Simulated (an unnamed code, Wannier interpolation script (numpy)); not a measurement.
# Strain and the Hall conductivities of InRh, part 2 of 2

How sensitive is the Hall response of InRh to the lattice?

unnamed code; PBE, plane waves, spinors with spin–orbit coupling; Wannier interpolation.

So far, spin Hall conductivity: step 4 (Berry-phase sums) 169; step 7 (sums over the zone) 186.

**8. SCF on spinors, the unnamed code**

Level of this step: PBE plane-wave DFT on spinors with spin-orbit coupling, PAW potentials (unnamed code).

The cell is changed (volume strain -0.060, counted from the unstrained cell), and the chain is run anew.

The cell differs from the one that the last finished run ended in (c 3.324 → 3.131 Å; other edges change by under 0.2 %).

Input file input.yaml:

```yaml
crystal:
  lattice:
    - [3.1307572, 0.0, 0.0]
    - [0.0, 3.1307572, 0.0]
    - [0.0, 0.0, 3.1307572]
  atoms:
    - { symbol: In, position: [0.5, 0.5, 0.5] }
    - { symbol: Rh, position: [0.0, 0.0, 0.0] }
kpoints:
  mp_grid: { grid: [7, 7, 7] }
  band_path:
    path:
      - [0.0, 0.0, 0.0]
      - [0.0, 0.5, 0.0]
      - [0.5, 0.5, 0.0]
      - [0.0, 0.0, 0.0]
      - [0.5, 0.5, 0.5]
      - [0.0, 0.5, 0.0]
    npoints: 15
scf:
  occupations: { method: fermi_dirac, width: 0.05 }
  n_extra_bands: 16
  max_iter: 120
hamiltonian:
  xc: pbe
magnetization:
  noncollinear: true
  spin_orbit: true
output:
  write_bands: true
  eigenvalues: true
checkpoint:
  write: ck
```

Run with:

```console
dft run input.yaml --threads 4 --pin off --max-ram 9216MiB --backend cpu --events-out ev --progress --plain --runs-dir out
```

Numbers of over 12 decimals in the logs are rounded to 6 here.

The log of the run:

```text
[...]
Crystal: 2 atoms, lattice volume = 30.687 Å³
Basis set: ecut = 420 eV, 619 PW (Γ)
Bands: 46, of which v1, the nominal top of the filled ones, is band 30 counted from 1 (29 counted from 0)
Symmetry: 48 space group operations + 48 with time reversal
[...]
k-points: 20 of 343
Projection manifold: j_resolved (fully-relativistic pseudo-atomic orbitals)
[...]
k-point 0: bands = [... 26 lower, 18.2835, 18.2835, 18.5420, 18.5420, 23.8750, 23.8750, 24.7062, 24.7062, ... 12 higher]
  k-point 1: bands = [... 26 lower, 18.0333, 18.0333, 18.3848, 18.3848, 22.7031, 22.7031, 25.0251, 25.0251, ... 12 higher]
  k-point 2: bands = [... 26 lower, 17.3896, 17.3896, 18.2911, 18.2911, 20.5244, 20.5244, 27.0207, 27.0207, ... 12 higher]
  k-point 19: bands = [... 26 lower, 18.9242, 18.9242, 20.8354, 20.8354, 22.0326, 22.0326, 23.7334, 23.7334, ... 12 higher]
[key lines of the parts left out:]
SCF converged after 7 iterations
Magnetization: |M| = 0.0000 μB,  M = (+0.0000, +0.0000, +0.0000) μB
Free energy (F): -12005.086225 eV
Fermi energy:    19.813801 eV
```

Wall time 3 s (4 threads of Intel Xeon Platinum 8488C (Sapphire Rapids), shared host); peak memory 0.5 GiB.

Read from the output:

```yaml
fermi_energy: 19.81 eV
```

The run, held to time reversal, converged; its Fermi energy lies at 19.81 eV on this program's zero.

**9. Overlaps and projections**

The Wannier step is made anew for this run.

Trial orbitals: In 5s, In 5p, Rh 5s, Rh 5p and Rh 4d (26 spinor functions). The windows are counted from the Fermi energy of the run before: outer to 40.3 eV above it, frozen to 3.0 eV.

input.yaml, the sections that differ from step 8:

```yaml
kpoints:
  mp_grid: { grid: [7, 7, 7] }
checkpoint:
  read: ck
output:
  wannier:
    kmesh: [5, 5, 5]
    projections:
      - { species: In, l: s, shell: 5 }
      - { species: In, l: p, shell: 5 }
      - { species: Rh, l: s, shell: 5 }
      - { species: Rh, l: p, shell: 5 }
      - { species: Rh, l: d, shell: 4 }
    seedname: w
    disentanglement: { window: [8.57, 60.11], frozen_window: [8.57, 22.81] }
# crystal, scf, hamiltonian, magnetization: as in step 8
```

The log of the run:

```text
[...]
Crystal: 2 atoms, lattice volume = 30.687 Å³
Basis set: ecut = 420 eV, 619 PW (Γ)
Bands: 46, of which v1, the nominal top of the filled ones, is band 30 counted from 1 (29 counted from 0)
Symmetry: 48 space group operations + 48 with time reversal
[...]
k-points: 20 of 343
Projection manifold: j_resolved (fully-relativistic pseudo-atomic orbitals)
[...]
k-point 0: bands = [... 26 lower, 18.2835, 18.2835, 18.5421, 18.5421, 23.8750, 23.8750, 24.7062, 24.7062, ... 12 higher]
  k-point 1: bands = [... 26 lower, 18.0333, 18.0333, 18.3848, 18.3848, 22.7031, 22.7031, 25.0251, 25.0251, ... 12 higher]
  k-point 2: bands = [... 26 lower, 17.3896, 17.3896, 18.2911, 18.2911, 20.5244, 20.5244, 27.0207, 27.0207, ... 12 higher]
  k-point 19: bands = [... 26 lower, 18.9242, 18.9242, 20.8354, 20.8354, 22.0326, 22.0326, 23.7334, 23.7334, ... 12 higher]
[key lines of the parts left out:]
SCF converged after 3 iterations
Magnetization: |M| = 0.0000 μB,  M = (+0.0000, +0.0000, +0.0000) μB
Free energy (F): -12005.086225 eV
Fermi energy:    19.813811 eV
```

Elapsed: 8.6 s, on 4 threads; peak memory 0.85 GiB; 23 s of CPU time.

The run warns that some states missed the solver's threshold; the test on the path below shows whether that reached the model.

The run wrote the overlaps, projections and energies for the next step.

**10. Sums over the zone**

The script again builds its own model from the overlaps and sums it.

Input file berry.in:

```
seed = w
model = projections
fermi_energy = 19.81380
temperature = 100
threads = 4
electrons = 12
meshes = 30 30 30  65 65 65  100 100 100
reduce_mesh = true
outer_window = 8.57 60.07
frozen_window = 8.57 22.81
subspace_iterations = 15
spread_steps = 150
start = atomic
l_leaves_out = 4  # p shells of the metals
broadening = 0.05
bands_file = bands.tsv
path = 0 0 0  0 0.5 0  0.5 0.5 0  0 0 0  0.5 0.5 0.5  0 0.5 0
check_window = 1.5
```

Run with:

```console
python berry.py berry.in
```

The log of the run:

```text
Wannier interpolation of Berry-phase quantities

 bands 84, functions 26, k-points 125 (5 5 5), neighbours 6
 states in the outer window: 60 to 64; frozen: 12 to 14
 subspace: Omega_I = 22.9735 A^2 after 15 iterations; least singular value of the projections 7.00e-02; spread descent 48 steps; share on the trial orbitals 0.9822
 total spread 37.3522 A^2
   n      centre (A)                     spread (A^2)
   1    1.5654    1.5654    1.5654     1.5016
   2    1.5654    1.5654    1.5654     1.5016
   3    1.5654    1.5654    1.5654     1.6733
   4    1.5654    1.5654    1.5654     1.6733
   5    1.5654    1.5654    1.5654     1.6734
   6    1.5654    1.5654    1.5654     1.6734
[...]
sums are averaged over 96 operations of the point group (48 with time reversal)
 Fermi level of the model for 12 electrons at 100 K: 19.7761 eV (-38 meV from the typed one)

 bands on the path within 1.5 eV of the Fermi level: miss against the run's own, r.m.s. 26.8 meV, largest 101 meV (382 levels)
 model ready after 9 s

 anomalous Hall conductivity at the Fermi level (S/cm)
   mesh            T = 0: yz          zx          xy    |  T: yz          zx          xy       seconds   points summed
   30   30   30          0.0         0.0         0.0  |         0.0         0.0         0.0       8.8     27000
   65   65   65          0.0         0.0         0.0  |         0.0         0.0         0.0       3.6     10500
  100  100  100          0.0         0.0         0.0  |         0.0         0.0         0.0      11.7     35750
 mesh 30 30 30: spin Hall z:xy x:yz y:zx     149.7     149.7     149.7; orbital     737.5     737.5     737.5; Nernst   0.000   0.000   0.000
 mesh 65 65 65: spin Hall z:xy x:yz y:zx     146.1     146.1     146.1; orbital     724.9     724.9     724.9; Nernst   0.000   0.000   0.000
 mesh 100 100 100: spin Hall z:xy x:yz y:zx     158.7     158.7     158.7; orbital     727.9     727.9     727.9; Nernst   0.000   0.000   0.000
 largest part removed by the averaging on the shifted mesh 30 30 30 (noise of model and mesh): ahc 0, shc 46, ohc 43

 at the Fermi level, T = 100 K: states below 12.000, density of states 1.605 /eV a cell
[...]
plasma energies xx yy zz (eV):    5.189    5.189    5.189
[...]
spin Hall conductivity ((hbar/e) S/cm); rows current, columns field
   x         0.0        0.0        0.0
             0.0        0.0      158.7
             0.0     -158.7        0.0
   y         0.0        0.0     -158.7
             0.0        0.0        0.0
           158.7        0.0        0.0
   z         0.0      158.7        0.0
          -158.7        0.0        0.0
             0.0        0.0        0.0
 orbital (atom-centred) Hall conductivity ((hbar/e) S/cm); rows current, columns field
   x         0.0        0.0        0.0
             0.0        0.0      727.9
             0.0     -727.9        0.0
   y         0.0        0.0     -727.9
             0.0        0.0        0.0
           727.9        0.0        0.0
   z         0.0      727.9        0.0
          -727.9        0.0        0.0
             0.0        0.0        0.0
[...]
done after 33 s
```

Run time: 33 s. Hardware: 4 threads; peak memory 0.45 GiB.

Counting electrons on the dense mesh moves the Fermi energy by -38 meV from the typed one; the mesh and smearing of the self-consistent run and the miss of the model all enter. All sums of the script use the moved value.

The model follows the run's bands within 1.5 eV of the Fermi energy to 27 meV r.m.s. and 101 meV at worst, inside the 50 and 400 meV that were set as limits.

On the meshes from coarse to fine the spin Hall component z:xy at 100 K reads 150, 146 and 159 (hbar/e) S/cm. The last step changes it by about 8 %.

**11. Side by side**

| run | spin Hall conductivity ((hbar/e) S/cm) | miss along the path near the Fermi energy, r.m.s. (eV) | core-minutes |
| --- | --- | --- | --- |
| unstrained | 169 | 0.0445 | 2.5 |
| axial strain +0.040 | 186 | 0.0187 | 2.8 |
| volume strain -0.060 | 159 | 0.0268 | 3.0 |

The runs together, line z:xy. Spin Hall conductivity, z:xy against shift of the Fermi energy, zero at the neutral filling; values in (hbar/e) S/cm:

| shift of the Fermi energy (eV) | unstrained | axial strain +0.040 | volume strain -0.060 |
| --- | --- | --- | --- |
| -1.50 | 186 | -408 | 242 |
| -1.40 | 256 | 39.8 | 175 |
| -1.30 | 262 | 186 | 121 |
| -1.20 | 218 | 145 | 108 |
| -1.10 | 206 | 120 | 120 |
| -1.00 | 199 | 111 | 140 |
| -0.90 | 202 | 112 | 160 |
| -0.80 | 227 | 114 | 172 |
| -0.65 | 250 | 132 | 257 |
| -0.55 | 269 | 223 | 249 |
| -0.45 | 252 | 278 | 220 |
| -0.35 | 227 | 266 | 201 |
| -0.25 | 209 | 237 | 186 |
| -0.15 | 191 | 216 | 172 |
| -0.05 | 171 | 192 | 153 |
| 0.00 | 169 | 186 | 159 |
| 0.05 | 161 | 184 | 149 |
| 0.15 | 144 | 159 | 146 |
| 0.25 | 126 | 162 | 136 |
| 0.35 | 109 | 141 | 120 |
| 0.45 | 106 | 136 | 119 |
| 0.55 | 80.1 | 118 | 115 |
| 0.65 | 43.2 | 107 | 103 |
| 0.80 | 16.1 | 87.3 | 87.4 |
| 0.90 | 0.2 | 64.7 | 64.3 |
| 1.00 | 3.1 | 61.3 | 40.1 |
| 1.10 | 18.6 | 47.3 | 12.7 |
| 1.20 | 37.8 | 55 | 13 |
| 1.30 | 58.8 | 72.8 | 41.9 |
| 1.40 | 87.6 | 125 | 62.6 |
| 1.50 | 170 | 175 | 80 |

The three components z:xy, x:yz and y:zx, in (ħ/e) S/cm:

| run | z:xy | x:yz | y:zx |
| --- | --- | --- | --- |
| unstrained | 169 | 169 | 169 |
| axial strain +0.040 | 186 | 204 | 210 |
| volume strain -0.060 | 159 | 159 | 159 |

**12. Results**

```yaml
spin_hall_conductivity_z_xy_unstrained: 169 (hbar/e) S/cm
spin_hall_conductivity_z_xy_axial_strain_plus_0p040: 186 (hbar/e) S/cm
spin_hall_conductivity_z_xy_volume_strain_minus_0p060: 159 (hbar/e) S/cm
```

The component that moves most, y:zx, spans 159 to 210 (ħ/e) S/cm over the 3 runs whose values stand, and z:xy spans 159 to 186. Atoms moved with the cell and were not relaxed. The key l_leaves_out is set in some of the runs alone, so the orbital Hall values in their logs rest on different operators. Axial strain changes the main axis by the stated share at fixed volume. Only the intrinsic part is computed; wherever there are carriers, scattering adds side-jump and skew parts of either sign.

[Logs and program files are shortened in this print: banners, set-up blocks, solver, clock and traceback lines can be left out without a mark of their own.]

[Logs are printed without paths, hosts, clocks, repeated set-up lines and the standing remarks that a program may print on its own settings, such as how far it seeks lower states.]

[Hosts, paths, dates, database ids (printed as entryN), source tags and the programs' standing remarks are cut or masked in the printed files.]

[Where a cell is said to come from a database of computed structures, the database is the Materials Project.]

[Lattice constants of own cells that a recipe calls measured were typed without a cited source.]
